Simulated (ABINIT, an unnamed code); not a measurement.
**CuCl (Nantokite): bands and cutoff in G0W0 with ABINIT**

What does each rung of G0W0 on CuCl (Nantokite) cost, and what does it buy?

Method: PBE and many-body steps on it, plane waves, in ABINIT 10.8.3.

The database entry behind the starting cell differs from later determinations by our own check (0.1 to 0.3 % short, probably kX units), so it need not match the best structure at ambient conditions.

In doubt: a PseudoDojo file used here is known to give poor structures and forces, which bears on pressures, cells, forces and phonons.

### Step 1. The structure

Symmetry: F-43m, No. 216, cubic system. The conventional cell has a = 5.406 Å, b = 5.406 Å, c = 5.406 Å, α = 90.00°, β = 90.00°, γ = 90.00°. Cu has 4 Cl at 2.34 Å nearest. Nearest to Cl lie 4 Cu at 2.34 Å. Farther neighbours and most contacts between anions are not listed.

The cell and positions come from the Crystallography Open Database and are kept as given unless a step says otherwise.

### Step 2. Empty states on the mesh, 6×6×6 mesh, 375 bands

This step: ABINIT 10.8.3; DFT, PBE, plane waves, norm-conserving pseudopotentials.

The sums over transitions need many empty states on a uniform mesh; this step solves for them.

The input, run.abi:

```
acell 3*1.0 Angstrom
rprim 
  -0.000000000000 2.702850000000 2.702850000000
  2.702850000000 -0.000000000000 2.702850000000
  2.702850000000 2.702850000000 -0.000000000000
ntypat 2
znucl 29 17
natom 2
typat 1 2
xred 
  0.000000000000 0.000000000000 0.000000000000
  0.250000000000 0.250000000000 0.250000000000
pp_dirpath "pseudos"
pseudos "Cu.upf, Cl.upf"
ecut 42
ngkpt 6 6 6
nshiftk 1
shiftk 0 0 0
kptopt 1
chksymbreak 0
irdden 1
istwfk *1
nband 375
prtvol 0
optdriver 6
gwr_task "HDIAGO"
paral_kgb 0
occopt 1
indata_prefix "in"
outdata_prefix "out"
tmpdata_prefix "tmp"
```

Command:

```bash
$ OMP_NUM_THREADS=1 mpirun -n 8 abinit run.abi > log
```

The log of the run:

```text
.Version 10.8.3 of ABINIT. v10.8.2 released Aug 2026.

 Symmetries : space group F-4 3 m (#216); Bravais cF (face-center cubic)
[... echo of the input left out ...]
== DATASET  1 ==================================================================
-   mpi_nproc: 8, omp_nthreads: 1 (-1 if OMP is not activated)

--- !DatasetInfo
iteration_state: {dtset: 1, }
dimensions: {natom: 2, nkpt: 16, mband: 375, nsppol: 1, nspinor: 1, nspden: 1, mpw: 3490, }
cutoff_energies: {ecut:  42.0, pawecutdg:  -1.0, }
[...]
Direct band gap semiconductor
 Fundamental gap:     0.533 (eV)
   VBM:     4.477 (eV) at k: [ 0.0000E+00,  0.0000E+00,  0.0000E+00]
   CBM:     5.010 (eV) at k: [ 0.0000E+00,  0.0000E+00,  0.0000E+00]
 Direct gap:         0.533 (eV) at k: [ 0.0000E+00,  0.0000E+00,  0.0000E+00]

== END DATASET(S) ==============================================================
================================================================================

 -outvars: echo values of variables after computation  --------
           etotal      0.0000000000E+00
            nband         375
             nkpt          16
          spgroup         216
 [... the other variables as echoed above ...]

 Calculation completed.
```

The job ended after 71 s (8 MPI ranks of Arm Neoverse V1, shared host; peak memory 5.7 GiB; 9.5 min of CPU time).

Numbers from this step:

```
gap                                                           : 0.5332 eV
k of the valence top                                          : 0, 0, 0
k of the conduction bottom                                    : 0, 0, 0
least direct gap                                              : 0.5332 eV
k points computed                                             : 16
lowest point of the top converged band, above the valence top : 237.5417 eV
```

On this mesh the gap is 0.533 eV.

The density comes from a self-consistent run that is not shown.

### Step 3. Screening, 6×6×6 mesh, 57 bands, screening to 114.3 eV

The RPA dielectric matrix is built and inverted for each q.

This step: RPA screening on PBE, plane waves, norm-conserving pseudopotentials.

Changes to run.abi since step 2:

```diff
@@ -20,10 +20,11 @@
 chksymbreak 0
-irdden 1
 istwfk *1
-nband 375
-prtvol 0
-optdriver 6
-gwr_task "HDIAGO"
-paral_kgb 0
 occopt 1
+irdwfk 1
+optdriver 3
+nband 57
+ecuteps 4.2
+inclvkb 2
+awtr 1
+symchi 1
 indata_prefix "in"
```

The log of the run:

```text
.Version 10.8.3 of ABINIT. v10.8.2 released Aug 2026.

 Symmetries : space group F-4 3 m (#216); Bravais cF (face-center cubic)
[... echo of the input left out ...]
== DATASET  1 ==================================================================
-   mpi_nproc: 8, omp_nthreads: 1 (-1 if OMP is not activated)

--- !DatasetInfo
iteration_state: {dtset: 1, }
dimensions: {natom: 2, nkpt: 16, mband: 57, nsppol: 1, nspinor: 1, nspden: 1, mpw: 3490, }
cutoff_energies: {ecut:  42.0, pawecutdg:  -1.0, }
electrons: {nelect:   2.60000000E+01, charge:   0.00000000E+00, occopt:   1.00000000E+00, tsmear:   1.00000000E-02, }

 SCREENING: Calculation of the susceptibility and dielectric matrices

 Based on a program developped by R.W. Godby, V. Olevano, G. Onida, and L. Reining.
 Incorporated in ABINIT by V. Olevano, G.-M. Rignanese, and M. Torrent.
.Using double precision arithmetic ; gwpc =  8

[... cell and pseudopotentials left out ...]
--------------------------------------------------------------------------------

 ==== K-mesh for the wavefunctions ====
 Number of points in the irreducible wedge :    16
[... list of points left out ...]
 Together with 24 symmetry operations and time-reversal symmetry
 yields   216 points in the full Brillouin Zone.

 ==== Q-mesh for the screening function ====
 Number of points in the irreducible wedge :    16
[... list of points left out ...]
 Together with 24 symmetry operations and time-reversal symmetry
 yields   216 points in the full Brillouin Zone.

 setmesh: FFT mesh size selected  =    27x   27x   27
          total number of points  =        19683

 vcoul_init : cutoff-mode = AUXILIARY_FUNCTION
 q-points for optical limit:   1
     1)      0.000010    0.000020    0.000030

- screening: taking advantage of time-reversal symmetry
- Maximum band index for partially occupied states nbvw = 13
- Remaining bands to be divided among processors   nbcw = 44
- Number of bands treated by each node ~5

 Number of electrons calculated from density =   26.0000; Expected =   26.0000
 average of density, n =  0.097562
 r_s =    1.3475
 omega_plasma =   30.1298 [eV]

 calculating chi0 at frequencies [eV] :
  1    0.000000E+00    0.000000E+00
  2    0.000000E+00    3.012979E+01

--------------------------------------------------------------------------------
  q-point number  1        q = ( 0.000000, 0.000000, 0.000000) [r.l.u.]
--------------------------------------------------------------------------------
[... chi0 elements left out ...]
 For q-point:  0.000010 0.000020 0.000030
  dielectric constant =   7.7835
  dielectric constant without local fields =   8.1651

  Average fulfillment of the sum rule on Im[epsilon] for q-point    1 :     33.72  [%]
[... wings left out ...]
  q-point number  2        q = ( 0.166667, 0.000000, 0.000000) [r.l.u.]
--------------------------------------------------------------------------------
[... chi0 elements left out ...]
  Average fulfillment of the sum rule on Im[epsilon] for q-point    2 :     45.79  [%]

 [... 14 further q-points ...]
```

The job ended after 38 s (8 MPI ranks; peak memory 1.6 GiB; 5.1 min of CPU time).

This step gave:

| Property | Result |
| --- | --- |
| ε∞ with local fields, on this mesh, along the program's q direction | 7.784 |
| the same without local fields | 8.165 |
| plasma frequency | 30.13 eV |
| plane waves in the screening matrix | 113 |

Local fields lower ε∞ by 5 %.

### Step 4. 57 bands, 114.3 eV

The self-energy is evaluated for the states that the input lists, and the levels follow from it, in one-shot runs by the linearised quasiparticle equation.

This step: G0W0 on PBE, plane waves, norm-conserving pseudopotentials.

Changes to run.abi since step 3:

```diff
@@ -23,8 +23,15 @@
 irdwfk 1
-optdriver 3
+optdriver 4
 nband 57
+gwcalctyp 0
+ecutsigx 42
+symsigma 1
+nkptgw 1
+kptgw 
+  0.0000000000 0.0000000000 0.0000000000
+bdgw 
+  11 17
 ecuteps 4.2
-inclvkb 2
-awtr 1
-symchi 1
+irdscr 1
+ppmodel 1
 indata_prefix "in"
```

The log of the run:

```text
.Version 10.8.3 of ABINIT. v10.8.2 released Aug 2026.

 Symmetries : space group F-4 3 m (#216); Bravais cF (face-center cubic)
[... echo of the input left out ...]
== DATASET  1 ==================================================================
-   mpi_nproc: 8, omp_nthreads: 1 (-1 if OMP is not activated)

--- !DatasetInfo
iteration_state: {dtset: 1, }
dimensions: {natom: 2, nkpt: 16, mband: 57, nsppol: 1, nspinor: 1, nspden: 1, mpw: 3490, }
cutoff_energies: {ecut:  42.0, pawecutdg:  -1.0, }
electrons: {nelect:   2.60000000E+01, charge:   0.00000000E+00, occopt:   1.00000000E+00, tsmear:   1.00000000E-02, }

 SIGMA: Calculation of the GW corrections

 Based on a program developped by R.W. Godby, V. Olevano, G. Onida, and L. Reining.
 Incorporated in ABINIT by V. Olevano, G.-M. Rignanese, and M. Torrent.
.Using double precision arithmetic ; gwpc =  8

[... cell and pseudopotentials left out ...]
--------------------------------------------------------------------------------

 ==== K-mesh for the wavefunctions ====
 Number of points in the irreducible wedge :    16
[... list of points left out ...]
 Together with 24 symmetry operations and time-reversal symmetry
 yields   216 points in the full Brillouin Zone.

 ==== Q-mesh for screening function ====
 Number of points in the irreducible wedge :    16
[... list of points left out ...]
 Together with 24 symmetry operations and time-reversal symmetry
 yields   216 points in the full Brillouin Zone.

 vcoul_init : cutoff-mode = AUXILIARY_FUNCTION
 q-points for optical limit:   1
     1)      0.000010    0.000020    0.000030
 setmesh: FFT mesh size selected  =    45x   45x   45
          total number of points  =        91125

 Number of electrons calculated from density =   26.0000; Expected =   26.0000
 average of density, n =  0.097562
 r_s =    1.3475
 omega_plasma =   30.1298 [eV]

 === KS Band Gaps ===
  >>>> For spin  1
   Minimum direct gap =   0.5332 [eV], located at k-point      :   0.0000  0.0000  0.0000
   Fundamental gap    =   0.5332 [eV], Top of valence bands at :   0.0000  0.0000  0.0000
                                       Bottom of conduction at :   0.0000  0.0000  0.0000
 SIGMA fundamental parameters:
 PLASMON POLE MODEL  1
 number of plane-waves for SigmaX                 3479
 number of plane-waves for SigmaC and W            113
 number of plane-waves for wavefunctions          3479
 number of bands                                    57
 number of independent spin polarizations            1
 number of spinorial components                      1
 number of k-points in IBZ                          16
 number of q-points in IBZ                          16
 number of symmetry operations                      24
 number of k-points in BZ                          216
 number of q-points in BZ                          216
 number of frequencies for dSigma/dE                 9
 frequency step for dSigma/dE [eV]                0.25
 number of omega for Sigma on real axis              0
 max omega for Sigma on real axis  [eV]           0.00
 zcut for avoiding poles [eV]                     0.10

 EPSILON^-1 parameters (SCR file):
 dimension of the eps^-1 matrix on file            113
 dimension of the eps^-1 matrix used               113
 number of plane-waves for wavefunctions          3479
 number of bands                                    57
 number of q-points in IBZ                          16
 number of frequencies                               2
 number of real frequencies                          1
 number of imag frequencies                          1

 matrix elements of self-energy operator (all in [eV])

 Perturbative Calculation

--- !SelfEnergy_ee
iteration_state: {dtset: 1, }
kpoint     : [   0.000,    0.000,    0.000, ]
spin       : 1
KS_gap     :    0.533
QP_gap     :    1.362
Delta_QP_KS:    0.829
data: !SigmaeeData |
     Band     E0 <VxcDFT>   SigX SigC(E0)      Z dSigC/dE  Sig(E)    E-E0       E
       11   4.477 -28.889 -35.822   6.329   0.745  -0.343 -29.339  -0.449   4.028
       12   4.477 -28.889 -35.822   6.329   0.745  -0.343 -29.339  -0.449   4.028
       13   4.477 -28.889 -35.822   6.329   0.745  -0.343 -29.339  -0.449   4.028
       14   5.010 -10.304  -6.076  -3.766   0.821  -0.218  -9.925   0.379   5.390
       15  11.118 -11.252  -6.005  -4.198   0.815  -0.227 -10.397   0.855  11.973
       16  11.118 -11.252  -6.005  -4.198   0.815  -0.227 -10.397   0.855  11.973
       17  11.118 -11.252  -6.005  -4.198   0.815  -0.227 -10.397   0.855  11.973

== END DATASET(S) ==============================================================
================================================================================

 -outvars: echo values of variables after computation  --------
           etotal      0.0000000000E+00
            nband          57
             nkpt          16
          spgroup         216
 [... the other variables as echoed above ...]

 Calculation completed.
```

Run time: 3.7 s. Hardware: 8 MPI ranks; peak memory 1.1 GiB; 29 s of CPU time.

Numbers from this step:

```
G0W0 gap on the points computed              : 1.362 eV
starting gap on the mesh                     : 0.5332 eV
k of the valence top                         : 0, 0, 0
k of the conduction bottom                   : 0, 0, 0
Z at the valence top                         : 0.745
Z at the conduction bottom                   : 0.821
least direct G0W0 gap on the computed points : 1.362 eV
```

The gap on the mesh goes from 0.53 eV to 1.36 eV, a correction of +0.83 eV.

### Step 5. Screening, 6×6×6 mesh, 157 bands, screening to 212.2 eV

This step: RPA screening on PBE, plane waves, norm-conserving pseudopotentials.

Changes to run.abi since step 4:

```diff
@@ -23,15 +23,8 @@
 irdwfk 1
-optdriver 4
-nband 57
-gwcalctyp 0
-ecutsigx 42
-symsigma 1
-nkptgw 1
-kptgw 
-  0.0000000000 0.0000000000 0.0000000000
-bdgw 
-  11 17
-ecuteps 4.2
-irdscr 1
-ppmodel 1
+optdriver 3
+nband 157
+ecuteps 7.8
+inclvkb 2
+awtr 1
+symchi 1
 indata_prefix "in"
```

The log of the run:

```text
.Version 10.8.3 of ABINIT. v10.8.2 released Aug 2026.

 Symmetries : space group F-4 3 m (#216); Bravais cF (face-center cubic)
[... echo of the input left out ...]
== DATASET  1 ==================================================================
-   mpi_nproc: 8, omp_nthreads: 1 (-1 if OMP is not activated)

--- !DatasetInfo
iteration_state: {dtset: 1, }
dimensions: {natom: 2, nkpt: 16, mband: 157, nsppol: 1, nspinor: 1, nspden: 1, mpw: 3490, }
cutoff_energies: {ecut:  42.0, pawecutdg:  -1.0, }
electrons: {nelect:   2.60000000E+01, charge:   0.00000000E+00, occopt:   1.00000000E+00, tsmear:   1.00000000E-02, }

 SCREENING: Calculation of the susceptibility and dielectric matrices

 Based on a program developped by R.W. Godby, V. Olevano, G. Onida, and L. Reining.
 Incorporated in ABINIT by V. Olevano, G.-M. Rignanese, and M. Torrent.
.Using double precision arithmetic ; gwpc =  8

[... cell and pseudopotentials left out ...]
--------------------------------------------------------------------------------

 ==== K-mesh for the wavefunctions ====
 Number of points in the irreducible wedge :    16
[... list of points left out ...]
 Together with 24 symmetry operations and time-reversal symmetry
 yields   216 points in the full Brillouin Zone.

 ==== Q-mesh for the screening function ====
 Number of points in the irreducible wedge :    16
[... list of points left out ...]
 Together with 24 symmetry operations and time-reversal symmetry
 yields   216 points in the full Brillouin Zone.

 setmesh: FFT mesh size selected  =    30x   30x   30
          total number of points  =        27000

 vcoul_init : cutoff-mode = AUXILIARY_FUNCTION
 q-points for optical limit:   1
     1)      0.000010    0.000020    0.000030

- screening: taking advantage of time-reversal symmetry
- Maximum band index for partially occupied states nbvw = 13
- Remaining bands to be divided among processors   nbcw = 144
- Number of bands treated by each node ~18

 Number of electrons calculated from density =   26.0000; Expected =   26.0000
 average of density, n =  0.097562
 r_s =    1.3475
 omega_plasma =   30.1298 [eV]

 calculating chi0 at frequencies [eV] :
  1    0.000000E+00    0.000000E+00
  2    0.000000E+00    3.012979E+01

--------------------------------------------------------------------------------
  q-point number  1        q = ( 0.000000, 0.000000, 0.000000) [r.l.u.]
--------------------------------------------------------------------------------
[... chi0 elements left out ...]
 For q-point:  0.000010 0.000020 0.000030
  dielectric constant =   7.7759
  dielectric constant without local fields =   8.1946

  Average fulfillment of the sum rule on Im[epsilon] for q-point    1 :     59.45  [%]
[... wings left out ...]
  q-point number  2        q = ( 0.166667, 0.000000, 0.000000) [r.l.u.]
--------------------------------------------------------------------------------
[... chi0 elements left out ...]
  Average fulfillment of the sum rule on Im[epsilon] for q-point    2 :     69.63  [%]

 [... 14 further q-points ...]
```

The job ended after 3.3 min (8 MPI ranks; peak memory 2.8 GiB; 26 min of CPU time).

This step gave:

```
ε∞ with local fields, on this mesh, along the program's q direction : 7.776
the same without local fields                                       : 8.195
plasma frequency                                                    : 30.13 eV
plane waves in the screening matrix                                 : 283
```

(Part 1 of 2 ends here.)

[Paths, hosts, dates, memory and timing lines, banners, echoed tables and standing remarks are left out of the program output.]

[Logs are printed without paths, hosts, clocks, repeated set-up lines and the standing remarks that a program may print on its own settings, such as how far it seeks lower states.]

[Runs of the session that timed out or met a known fault of the program may be left out.]

[Hosts, paths, dates, database ids (printed as entryN), source tags and the programs' standing remarks are cut or masked in the printed files.]

[G0W0 gaps are taken among the corrected bands and points alone; a level outside them can change the order at an edge.]

[Where the unnamed code stands beside ABINIT at settings called matched, ABINIT's density can come from a denser mesh and the files from another edition; pairs whose starting gaps differed by over 0.03 eV were left out, so agreement reads better than it is.]
